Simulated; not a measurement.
## CeO2 (Fm-3m): the gap up the ladder of methods

Aim: the gap of CeO2 (Fm-3m) at several levels of theory on one structure, with the time that each takes.

Program: an electronic-structure code. Level of theory: density functionals, hybrids and G0W0, plane waves, PAW. Results are calculated unless marked as measured.

**The experiments to reproduce.**

- Gap 3.25 ± 0.05 eV: O 2p to Ce 4f charge-transfer optical gap from Tauc plot; diffuse reflectance, Tauc plot; powder (“Strengths of covalent bonds in LnO2 determined from O K-edge XANES spectra using a Hubbard model”, 2023, pmc:10646950).

- Gap 3.27 eV: optical gap from UV-vis absorption, direct-gap analysis; UV-vis absorption; powder (synthesised powder, particles about 50-200 nm) (“Observation of Fast Low‐Temperature Oxygen Ion Conduction in CeO2/β"‐Al2O3 Heterostructure”, 2024, pmc:11425223).

- Gap 3.05 ± 0.22 eV: indirect optical gap from Tauc plot; spectroscopic ellipsometry; film (polycrystalline ALD film, about 24 nm, on TiN, about 18% Ce3+) on TiN (“Structural, Chemical and Optical Properties of Cerium Dioxide Film Prepared by Atomic Layer Deposition on TiN and Si Substrates”, 2017, arxiv:1705.04071).

- Gap 3.54 ± 0.63 eV: direct optical gap from Tauc plot; spectroscopic ellipsometry; film (polycrystalline ALD film, about 24 nm, on Si, about 22% Ce3+) on Si (“Structural, Chemical and Optical Properties of Cerium Dioxide Film Prepared by Atomic Layer Deposition on TiN and Si Substrates”, 2017, arxiv:1705.04071).

- Gap 3.63 ± 0.18 eV: direct optical gap from Tauc plot; spectroscopic ellipsometry; film (polycrystalline ALD film, about 24 nm, on TiN, about 18% Ce3+) on TiN (“Structural, Chemical and Optical Properties of Cerium Dioxide Film Prepared by Atomic Layer Deposition on TiN and Si Substrates”, 2017, arxiv:1705.04071).

Report form: the programs' logs are mostly left out.

In doubt: the elements are of a kind flagged for part-filled d or f shells, though by formal charges that shell is empty here, so the flag may not apply; the elements are of a kind flagged for part-filled d or f shells, though by formal charges that shell is empty here, so the flag may not apply; the elements are of a kind flagged for part-filled d or f shells, though by formal charges that shell is empty here, so the flag may not apply; masses and optical values from hybrid runs of this build are listed as unsure (step 10), which bears on the screening that GW takes from such a start.

**1. The starting structure**

Symmetry: Fm-3m, No. 225, cubic system. Conventional cell: a = 5.407 Å, b = 5.407 Å, c = 5.407 Å, α = 90.00°, β = 90.00°, γ = 90.00°. Ce has 8 O at 2.34 Å nearest. Nearest to O lie 4 Ce at 2.34 Å. Farther neighbours and most contacts between anions are not listed.

The cell and positions come from the Crystallography Open Database and are kept as given unless a step says otherwise. Spin-orbit coupling is left out unless a step names it.

The logs state that the PAW files were generated under PBE.

**2. LDA on the 8×8×8 mesh**

This step: DFT, LDA, plane waves, PAW; PAW set soft_1.

Input file input.yaml:

```yaml
crystal:
  lattice:
    - [0.0, 2.70365, 2.70365]
    - [2.70365, 0.0, 2.70365]
    - [2.70365, 2.70365, 0.0]
  atoms:
    - { symbol: Ce, position: [0.0, 0.0, 0.0] }
    - { symbol: O, position: [0.25, 0.25, 0.25] }
    - { symbol: O, position: [0.75, 0.75, 0.75] }
kpoints:
  mp_grid: { grid: [8, 8, 8] }
  band_path:
    path:
      - [0.0, 0.0, 0.0]
      - [0.5, 0.0, 0.5]
      - [0.625, 0.25, 0.625]
      - [0.375, 0.375, 0.75]
      - [0.5, 0.5, 0.5]
      - [0.5, 0.25, 0.75]
      - [0.2625, 0.2625, 0.525]
    npoints: 1
hamiltonian:
  xc: lda
  pseudopotentials: { kind: paw, paw: { folder: soft_1 }, xc_functional: pbe }
scf:
  occupations: { method: fixed }
  n_extra_bands: 5
output:
  eigenvalues: true
  forces: true
  stress: true
```

The run is started by

```sh
$ dft run input.yaml --threads 3 --pin off --max-ram 92160MiB --backend cuda --events-out ev --progress --plain --runs-dir out --devices 1 --max-vram 13GiB
```

It took 8.2 s on 1 × NVIDIA H100 80GB HBM3 (shared by 6 runs) with 3 threads of AMD EPYC 7R13 (Zen 3), shared host; peak memory 0.89 GiB.

Numbers from this step:

```
pressure             : -5.224 GPa
gap                  : 1.911 eV
valence top at       : k = (0.263, 0.263, 0.525)
conduction bottom at : L
least direct gap     : 2.010 eV
```

Over mesh and listed points the gap is 1.911 eV, from k = (0.263, 0.263, 0.525) to k = (0.500, 0.500, 0.500). The least direct gap found is 2.010 eV, at k = (0.263, 0.263, 0.525). On the 8×8×8 mesh alone the same run gives 1.922 eV, so that mesh misses an edge of LDA: 1.922 − 1.911 = +0.011 eV. The pressure in this cell is -5 GPa; the cell is kept.

**3. PBE on the 8×8×8 mesh**

Levels along a band path and on the mesh show where this functional puts the band edges.

This step: DFT, PBE, plane waves, PAW; PAW set soft_1.

Input file input.yaml:

```yaml
crystal:
  lattice:
    - [0.0, 2.70365, 2.70365]
    - [2.70365, 0.0, 2.70365]
    - [2.70365, 2.70365, 0.0]
  atoms:
    - { symbol: Ce, position: [0.0, 0.0, 0.0] }
    - { symbol: O, position: [0.25, 0.25, 0.25] }
    - { symbol: O, position: [0.75, 0.75, 0.75] }
kpoints:
  mp_grid: { grid: [8, 8, 8] }
  band_path:
    path:
      - [[0.0, 0.0, 0.0], [0.5, 0.0, 0.5], [0.625, 0.25, 0.625]]
      - [[0.375, 0.375, 0.75], [0.0, 0.0, 0.0], [0.5, 0.5, 0.5], [0.5, 0.25, 0.75], [0.5, 0.0, 0.5]]
    npoints: 10
hamiltonian:
  xc: pbe
  pseudopotentials: { kind: paw, paw: { folder: soft_1 } }
scf:
  occupations: { method: fermi_dirac, width: 0.02 }
  n_extra_bands: 5
output:
  eigenvalues: true
  forces: true
  stress: true
  write_density: true
  write_potential: true
  elf: true
  volumetric_format: npy
```

It took 4.9 s on 1 × NVIDIA H100 80GB HBM3 (shared by 6 runs) with 3 threads; peak memory 0.93 GiB; 4 s of CPU time.

Numbers from this step:

```yaml
pressure: 5.879 GPa
filled_bands: 12
gap: 1.958 eV
valence_top_at: k = (0.263, 0.263, 0.525)
conduction_bottom_at: L
least_direct_gap: 2.056 eV
```

Over mesh and path the gap is 1.958 eV, from k = (0.263, 0.263, 0.525) to k = (0.500, 0.500, 0.500). The least direct gap found is 2.056 eV, at k = (0.263, 0.263, 0.525). On the 8×8×8 mesh alone the same run gives 1.968 eV, so that mesh misses an edge of PBE: 1.968 − 1.958 = +0.010 eV. The pressure in this cell is 6 GPa; the cell is kept. PBE against LDA: 1.958 − 1.911 = +0.047 eV, with the same mesh, files and cutoff, and both edges at the same k points.

**4. PBE+SOC on the 8×8×8 mesh**

This run has two-component orbitals with spin-orbit coupling.

This step: DFT, PBE with spin-orbit coupling, plane waves, PAW; PAW set soft_1.

input.yaml, the sections that differ from step 3:

```yaml
kpoints:
  mp_grid: { grid: [8, 8, 8] }
  band_path:
    path:
      - [0.0, 0.0, 0.0]
      - [0.5, 0.0, 0.5]
      - [0.625, 0.25, 0.625]
      - [0.375, 0.375, 0.75]
      - [0.5, 0.5, 0.5]
      - [0.5, 0.25, 0.75]
      - [0.2625, 0.2625, 0.525]
    npoints: 1
hamiltonian:
  xc: pbe
  pseudopotentials: { kind: paw_fr, paw: { folder: soft_1 } }
scf:
  occupations: { method: fixed }
  n_extra_bands: 10
magnetization:
  noncollinear: true
  spin_orbit: true
# crystal, output: as in step 3
```

The job ended after 7.5 s (1 × NVIDIA H100 80GB HBM3 (shared by 6 runs) with 3 threads; peak memory 0.97 GiB; 7.9 s of CPU time).

This step gave:

* pressure: 5.790 GPa
* gap: 1.876 eV
* valence top at: k = (0.263, 0.263, 0.525)
* conduction bottom at: L
* least direct gap: 1.991 eV

Over mesh and listed points the gap is 1.876 eV, from k = (0.263, 0.263, 0.525) to k = (0.500, 0.500, 0.500). The least direct gap found is 1.991 eV, at k = (0.263, 0.263, 0.525). On the 8×8×8 mesh alone the same run gives 1.886 eV, so that mesh misses an edge of PBE+SOC: 1.886 − 1.876 = +0.010 eV. The pressure in this cell is 6 GPa; the cell is kept. PBE+SOC against PBE: 1.876 − 1.958 = −0.082 eV, with the same mesh, set of files (read in its fully relativistic form for the spin-orbit run) and cutoff, and both edges at the same k points. The spin-orbit run sees mesh and listed points alone, so its gap is an upper bound: the coupling can move an edge off these points, and the change over the zone, its sign included where it is small, is not known.

**5. r2SCAN on the 8×8×8 mesh**

r2SCAN is a meta-GGA: it depends on the kinetic-energy density as well as on the density and its gradient.

This step: DFT, r2SCAN, plane waves, PAW; PAW set soft_1.

input.yaml, the sections that differ from step 4:

```yaml
hamiltonian:
  xc: r2scan
  pseudopotentials: { kind: paw, paw: { folder: soft_1 } }
scf:
  occupations: { method: fixed }
  n_extra_bands: 5
output:
  eigenvalues: true
  forces: true
  stress: true
# crystal, kpoints: as in step 4
# magnetization: removed
```

The job ended after 5 s (1 × NVIDIA H100 80GB HBM3 (shared by 6 runs) with 3 threads; peak memory 0.93 GiB).

Numbers from this step:

| Item | Value |
| --- | --- |
| pressure | 3.350 GPa |
| gap | 2.214 eV |
| valence top at | k = (0.263, 0.263, 0.525) |
| conduction bottom at | L |
| least direct gap | 2.330 eV |

Over mesh and listed points the gap is 2.214 eV, from k = (0.263, 0.263, 0.525) to k = (0.500, 0.500, 0.500). The least direct gap found is 2.330 eV, at k = (0.263, 0.263, 0.525). On the 8×8×8 mesh alone the same run gives 2.222 eV, so that mesh misses an edge of r2SCAN: 2.222 − 2.214 = +0.008 eV. r2SCAN against PBE: 2.214 − 1.958 = +0.256 eV. The runs also differ in plane-wave cutoff (420 eV and 500 eV), so how much of this comes from the functional alone is not known.

**6. HSE06 on the 6×6×6 mesh**

HSE06 mixes in a quarter of exact exchange at short range.

This step: DFT, HSE06, plane waves, PAW; PAW set soft_1.

input.yaml, as its differences from that of step 5:

```diff
@@ -10,3 +10,3 @@
 kpoints:
-  mp_grid: { grid: [8, 8, 8] }
+  mp_grid: { grid: [6, 6, 6] }
   band_path:
@@ -22,3 +22,3 @@
 hamiltonian:
-  xc: r2scan
+  xc: hse06
   pseudopotentials: { kind: paw, paw: { folder: soft_1 } }
@@ -29,3 +29,5 @@
   eigenvalues: true
-  forces: true
-  stress: true
+  write_density: true
+  write_potential: true
+  elf: true
+  volumetric_format: npy
```

The job ended after 21 s (1 × NVIDIA H100 80GB HBM3 (shared by 6 runs) with 3 threads; peak memory 1.2 GiB; 24 s of CPU time).

This step gave:

```
gap                     : 3.586 eV
valence top at          : k = (0.263, 0.263, 0.525)
conduction bottom at    : L
least direct gap        : 3.748 eV
exact-exchange fraction : 0.25
```

Over mesh and listed points the gap is 3.586 eV, from k = (0.263, 0.263, 0.525) to k = (0.500, 0.500, 0.500). The least direct gap found is 3.748 eV, at k = (0.263, 0.263, 0.525). On the 6×6×6 mesh alone the same run gives 3.724 eV, so that mesh misses an edge of HSE06: 3.724 − 3.586 = +0.138 eV. HSE06 against PBE: 3.586 − 1.958 = +1.628 eV. The runs also differ in mesh (8×8×8 and 6×6×6), so how much of this comes from the functional alone is not known.

**7. PBE0 on the 6×6×6 mesh**

PBE0 mixes in a quarter of exact exchange at all distances.

This step: DFT, PBE0, plane waves, PAW; PAW set soft_1.

input.yaml, as its differences from that of step 6:

```diff
@@ -22,3 +22,3 @@
 hamiltonian:
-  xc: hse06
+  xc: pbe0
   pseudopotentials: { kind: paw, paw: { folder: soft_1 } }
```

The job ended after 23 s (1 × NVIDIA H100 80GB HBM3 (shared by 6 runs) with 3 threads; peak memory 1.3 GiB).

This step gave:

```yaml
gap: 4.355 eV
valence_top_at: k = (0.263, 0.263, 0.525)
conduction_bottom_at: L
least_direct_gap: 4.523 eV
exact_exchange_fraction: 0.25
```

Over mesh and listed points the gap is 4.355 eV, from k = (0.263, 0.263, 0.525) to k = (0.500, 0.500, 0.500). The least direct gap found is 4.523 eV, at k = (0.263, 0.263, 0.525). On the 6×6×6 mesh alone the same run gives 4.494 eV, so that mesh misses an edge of PBE0: 4.494 − 4.355 = +0.139 eV. PBE0 against HSE06: 4.355 − 3.586 = +0.769 eV, with the same mesh, files and cutoff, and both edges at the same k points.

**8. DDH-PBE0 on the 6×6×6 mesh**

The input asks for a share of exact exchange of one over the crystal's ε∞, which the program works out first.

This step: DFT, dielectric-dependent PBE0 (fraction 1/eps_inf of PBE), plane waves, PAW; PAW set soft_1.

input.yaml, the sections that differ from step 7:

```yaml
crystal:
  lattice:
    - [0.0, 2.70365, 2.70365]
    - [2.70365, 0.0, 2.70365]
    - [2.70365, 2.70365, 0.0]
  atoms:
    - { symbol: Ce, position: [0.0, 0.0, 0.0] }
    - { symbol: O, position: [0.25, 0.25, 0.25] }
    - { symbol: O, position: [0.75, 0.75, 0.75] }
  host: atoms
hamiltonian:
  xc:
    exchange: pbe
    correlation: pbe
    exx: { coeff: inverse_dielectric }
  pseudopotentials: { kind: paw, paw: { folder: soft_1 } }
output:
  eigenvalues: true
# kpoints, scf: as in step 7
```

The job ended after 36 s (1 × NVIDIA H100 80GB HBM3 (shared by 6 runs) with 3 threads; peak memory 1.3 GiB).

Numbers from this step:

```yaml
gap: 3.123 eV
valence_top_at: k = (0.263, 0.263, 0.525)
conduction_bottom_at: L
least_direct_gap: 3.259 eV
exact_exchange_fraction: 0.1284
```

Over mesh and listed points the gap is 3.123 eV, from k = (0.263, 0.263, 0.525) to k = (0.500, 0.500, 0.500). The least direct gap found is 3.259 eV, at k = (0.263, 0.263, 0.525). On the 6×6×6 mesh alone the same run gives 3.255 eV, so that mesh misses an edge of DDH-PBE0: 3.255 − 3.123 = +0.132 eV. DDH-PBE0 against PBE0: 3.123 − 4.355 = −1.232 eV, with the same mesh, files and cutoff, and both edges at the same k points.

**9. G0W0@PBE, 6×6×6 mesh, 253 empty bands, screening to 200 eV, PAW set soft_1 files**

G0W0 replaces the xc potential by a self-energy built once from the orbitals of the start. Levels are corrected in the window of bands that the input names, at points of the mesh.

This step: G0W0 on PBE, plane waves, PAW; PAW set soft_1.

Input file input.yaml:

```yaml
crystal:
  lattice:
    - [0.0, 2.70365, 2.70365]
    - [2.70365, 0.0, 2.70365]
    - [2.70365, 2.70365, 0.0]
  atoms:
    - { symbol: Ce, position: [0.0, 0.0, 0.0] }
    - { symbol: O, position: [0.25, 0.25, 0.25] }
    - { symbol: O, position: [0.75, 0.75, 0.75] }
kpoints:
  mp_grid: { grid: [6, 6, 6] }
hamiltonian:
  xc: pbe
  pseudopotentials: { kind: paw, paw: { folder: soft_1 } }
scf:
  occupations: { method: fixed }
gw:
  n_empty_bands: 253
  ecut_chi: 200.0
  qp_bands: [v2, c2]
  qp_kpoints: band_edges
  screening: { model: contour_deformation }
```

It took 18 s on 1 × NVIDIA H100 80GB HBM3 (shared by 6 runs) with 3 threads; peak memory 1.3 GiB.

Numbers from this step:

* bands summed: 265
* RPA ε∞ on this mesh (eigenvalues): 7.592, 7.592, 7.592
* plane waves in the screening matrix: 259
* G0W0 gap over the corrected points: 3.890 eV
* k of the valence top: 0, 0.1667, -0.1667
* k of the conduction bottom: 0, 0, -0.5
* starting gap on the mesh: 2.082 eV
* Z at the valence top: 0.6794
* Z at the conduction bottom: 0.5752
* least direct G0W0 gap over the corrected points: 3.985 eV

Over all 16 irreducible mesh points the G0W0 gap is 3.890 eV, from k = (0.000, 0.167, -0.167) to k = (0.000, 0.000, -0.500). The PBE gap of this run on the mesh is 2.082 eV. Other states bound it: the two that bound the G0W0 gap lie 2.198 eV apart in PBE, so state for state the correction is 3.890 − 2.198 = +1.692 eV, while gap against gap it is 3.890 − 2.082 = +1.808 eV. The program marks 32 of the 64 corrected levels as in doubt (Z under floor, energies apart), among them the conduction bottom.

**10. G0W0@HSE06, 6×6×6 mesh, 117 empty bands, screening to 120 eV, PAW set soft_1 files**

This step: G0W0 on HSE06, plane waves, PAW; PAW set soft_1.

input.yaml, as its differences from that of step 9:

```diff
@@ -12,3 +12,3 @@
 hamiltonian:
-  xc: pbe
+  xc: hse06
   pseudopotentials: { kind: paw, paw: { folder: soft_1 } }
@@ -17,4 +17,4 @@
 gw:
-  n_empty_bands: 253
-  ecut_chi: 200.0
+  n_empty_bands: 117
+  ecut_chi: 120
   qp_bands: [v2, c2]
```

Wall time 36 s (1 × NVIDIA H100 80GB HBM3 (shared by 6 runs) with 3 threads); peak memory 1.4 GiB.

This step gave:

| Property | Result |
| --- | --- |
| bands summed | 129 |
| RPA ε∞ on this mesh (eigenvalues) | 4.962, 4.962, 4.962 |
| plane waves in the screening matrix | 113 |
| G0W0 gap over the corrected points | 4.594 eV |
| k of the valence top | 0.1667, 0.3333, -0.5 |
| k of the conduction bottom | 0, 0, -0.5 |
| starting gap on the mesh | 3.724 eV |
| Z at the valence top | 0.7564 |
| Z at the conduction bottom | 0.6616 |
| least direct G0W0 gap over the corrected points | 4.728 eV |

Over all 16 irreducible mesh points the G0W0 gap is 4.594 eV, from k = (0.167, 0.333, -0.500) to k = (0.000, 0.000, -0.500). The HSE06 gap of this run on the mesh is 3.724 eV. The two states that bound the G0W0 gap lie that far apart at the start, so the correction of the gap is 4.594 − 3.724 = +0.870 eV. G0W0@HSE06 against G0W0@PBE with 129 bands (a further run, in the table below): 4.594 − 3.831 = +0.763 eV. Mesh, set of files and cutoffs are the same, but the valence top lies at another k point, so this need not be the shift of one pair of states. The program doubts an edge level of G0W0@PBE with 129 bands (6×6×6, soft_1 PAW).

**11. G0W0@LDA, 6×6×6 mesh, 117 empty bands, screening to 120 eV, PAW set soft_1 files**

This step: G0W0 on LDA, plane waves, PAW; PAW set soft_1.

input.yaml, as its differences from that of step 10:

```diff
@@ -12,4 +12,4 @@
 hamiltonian:
-  xc: hse06
-  pseudopotentials: { kind: paw, paw: { folder: soft_1 } }
+  xc: lda
+  pseudopotentials: { kind: paw, paw: { folder: soft_1 }, xc_functional: pbe }
 scf:
```

Wall time 16 s (1 × NVIDIA H100 80GB HBM3 (shared by 6 runs) with 3 threads); peak memory 1.1 GiB; 21 s of CPU time.

This step gave:

| Item | Value |
| --- | --- |
| bands summed | 129 |
| RPA ε∞ on this mesh (eigenvalues) | 7.831, 7.831, 7.831 |
| plane waves in the screening matrix | 113 |
| G0W0 gap over the corrected points | 3.747 eV |
| k of the valence top | 0, 0.1667, -0.1667 |
| k of the conduction bottom | 0, 0, -0.5 |
| starting gap on the mesh | 2.037 eV |
| Z at the valence top | 0.6839 |
| Z at the conduction bottom | 0.5824 |
| least direct G0W0 gap over the corrected points | 3.835 eV |

Over all 16 irreducible mesh points the G0W0 gap is 3.747 eV, from k = (0.000, 0.167, -0.167) to k = (0.000, 0.000, -0.500). The LDA gap of this run on the mesh is 2.037 eV. Other states bound it: the two that bound the G0W0 gap lie 2.159 eV apart in LDA, so state for state the correction is 3.747 − 2.159 = +1.588 eV, while gap against gap it is 3.747 − 2.037 = +1.710 eV. G0W0@LDA against G0W0@PBE with 129 bands (a further run, in the table below): 3.747 − 3.831 = −0.084 eV, with the same mesh, files and cutoffs, and both edges at the same k points. The program doubts an edge level of G0W0@PBE with 129 bands (6×6×6, soft_1 PAW). The program doubts an edge level of G0W0@LDA with 129 bands (6×6×6, soft_1 PAW). The program marks 32 of the 64 corrected levels as in doubt (Z under floor, energies apart), among them the conduction bottom.

(Part 1 of 2 ends here.)

[Paths, hosts, dates, memory and timing lines, banners, echoed tables and standing remarks are left out of the program output.]

[Logs are printed without paths, hosts, clocks, repeated set-up lines and the standing remarks that a program may print on its own settings, such as how far it seeks lower states.]

[Runs of the session that timed out or met a known fault of the program may be left out.]

[Cells called generated may have been cut or substituted from an entry of the Crystallography Open Database or the Materials Project.]

[Hosts, paths, dates, database ids (printed as entryN), source tags and the programs' standing remarks are cut or masked in the printed files.]

[Where an RPA ε∞ is given, it is that of the G0W0 mesh and is not shown converged in it. Names of k-points follow the symmetry that the program found, which can be lower than the space group named. Band edges on a path are those of the sampled points; other points can move an edge, and change direct to indirect where valleys lie close.]

[Hybrid gaps are those of their k-mesh and are not shown converged in it.]
